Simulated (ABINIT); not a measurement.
A series of runs on BN (P6_3/mmc).

```xyz
4
Lattice="2.5040 0.0000 0.0000 -1.2520 2.1685 0.0000 0.0000 0.0000 6.6612" Properties=species:S:1:pos:R:3 pbc="T T T"
B     0.0000    1.4457    1.6653
B     1.2520    0.7228    4.9959
N     0.0000    1.4457    4.9959
N     1.2520    0.7228    1.6653
```

The cell and positions come from the Crystallography Open Database and are kept as given unless a step says otherwise.

One G0W0 run on LDA (6×6×2 mesh, 206 bands, screening to 244.9 eV, Godby-Needs plasmon pole) corrected all points of the mesh. The rows give the highest filled level at some of them and its correction, each set counted from its own valence top. Program: ABINIT 10.8.3.

| k point | LDA level (eV) | correction (eV) |
| --- | --- | --- |
| (0.167, 0.167, 0.500) | -3.249 | -0.313 |
| (0.167, 0.000, 0.500) | -2.22 | -0.389 |
| (0.000, 0.000, 0.500) | -1.326 | -0.341 |
| (0.500, 0.000, 0.500) | -0.9315 | -0.105 |
| (0.333, 0.333, 0.500) | 0 | 0.000 |

Fit the values against the LDA level by a straight line and predict the withheld point, (0.500, 0.000, 0.000) (LDA level = -0.4362). How good is the prediction?

Least squares: the means are x = -1.545 and y = -0.230 eV; Σ(x − x̄)(y − ȳ) = 0.6564 and Σ(x − x̄)² = 6.172, so the slope is 0.1064.

correction: -0.065 +0.1064 x eV, with an r.m.s. residual of 0.093 eV. It predicts -0.112 eV; the run gave -0.054 eV, a miss of +0.058 eV, 15 % of the range of the series. The form holds roughly.

A rigid shift has slope zero. Here the highest filled band is stretched by 10.6 %, and over these points the correction spans 0.39 eV. The scatter about the line shows that the correction follows the character of each state, not its energy alone.

Limits: not at the basis limit; coarse k mesh.

Measured cost of this study's runs, whether or not they are used above (ABINIT, LDA, BN, 4 atoms, cutoff 36 Ha), all on 4 MPI ranks of Arm Neoverse V1, shared host:

| run | k-mesh | bands | screening cutoff | frequencies | wall time |
| --- | --- | --- | --- | --- | --- |
| SCF | 9×9×4 | – | – | – | 12 s |
| states at fixed density | 6×6×2 | 214 | – | – | 66 s |
| screening | 6×6×2 | 206 | 9 Ha | plasmon pole | 2.1 min |
| G0W0 self-energy | 6×6×2 | 206 | 9 Ha | plasmon pole | 25 min |

Each time is that of one step. Some steps read the files of earlier runs, which need not all be listed here.

[Paths, hosts, dates, memory and timing lines, banners, echoed tables and standing remarks are left out of the program output.]

[Logs are printed without paths, hosts, clocks, repeated set-up lines and the standing remarks that a program may print on its own settings, such as how far it seeks lower states.]

[Runs of the session that timed out or met a known fault of the program may be left out.]

[Hosts, paths, dates, database ids (printed as entryN), source tags and the programs' standing remarks are cut or masked in the printed files.]

[G0W0 gaps are taken among the corrected bands and points alone; a level outside them can change the order at an edge.]

[Where the unnamed code stands beside ABINIT at settings called matched, ABINIT's density can come from a denser mesh and the files from another edition; pairs whose starting gaps differed by over 0.03 eV were left out, so agreement reads better than it is.]
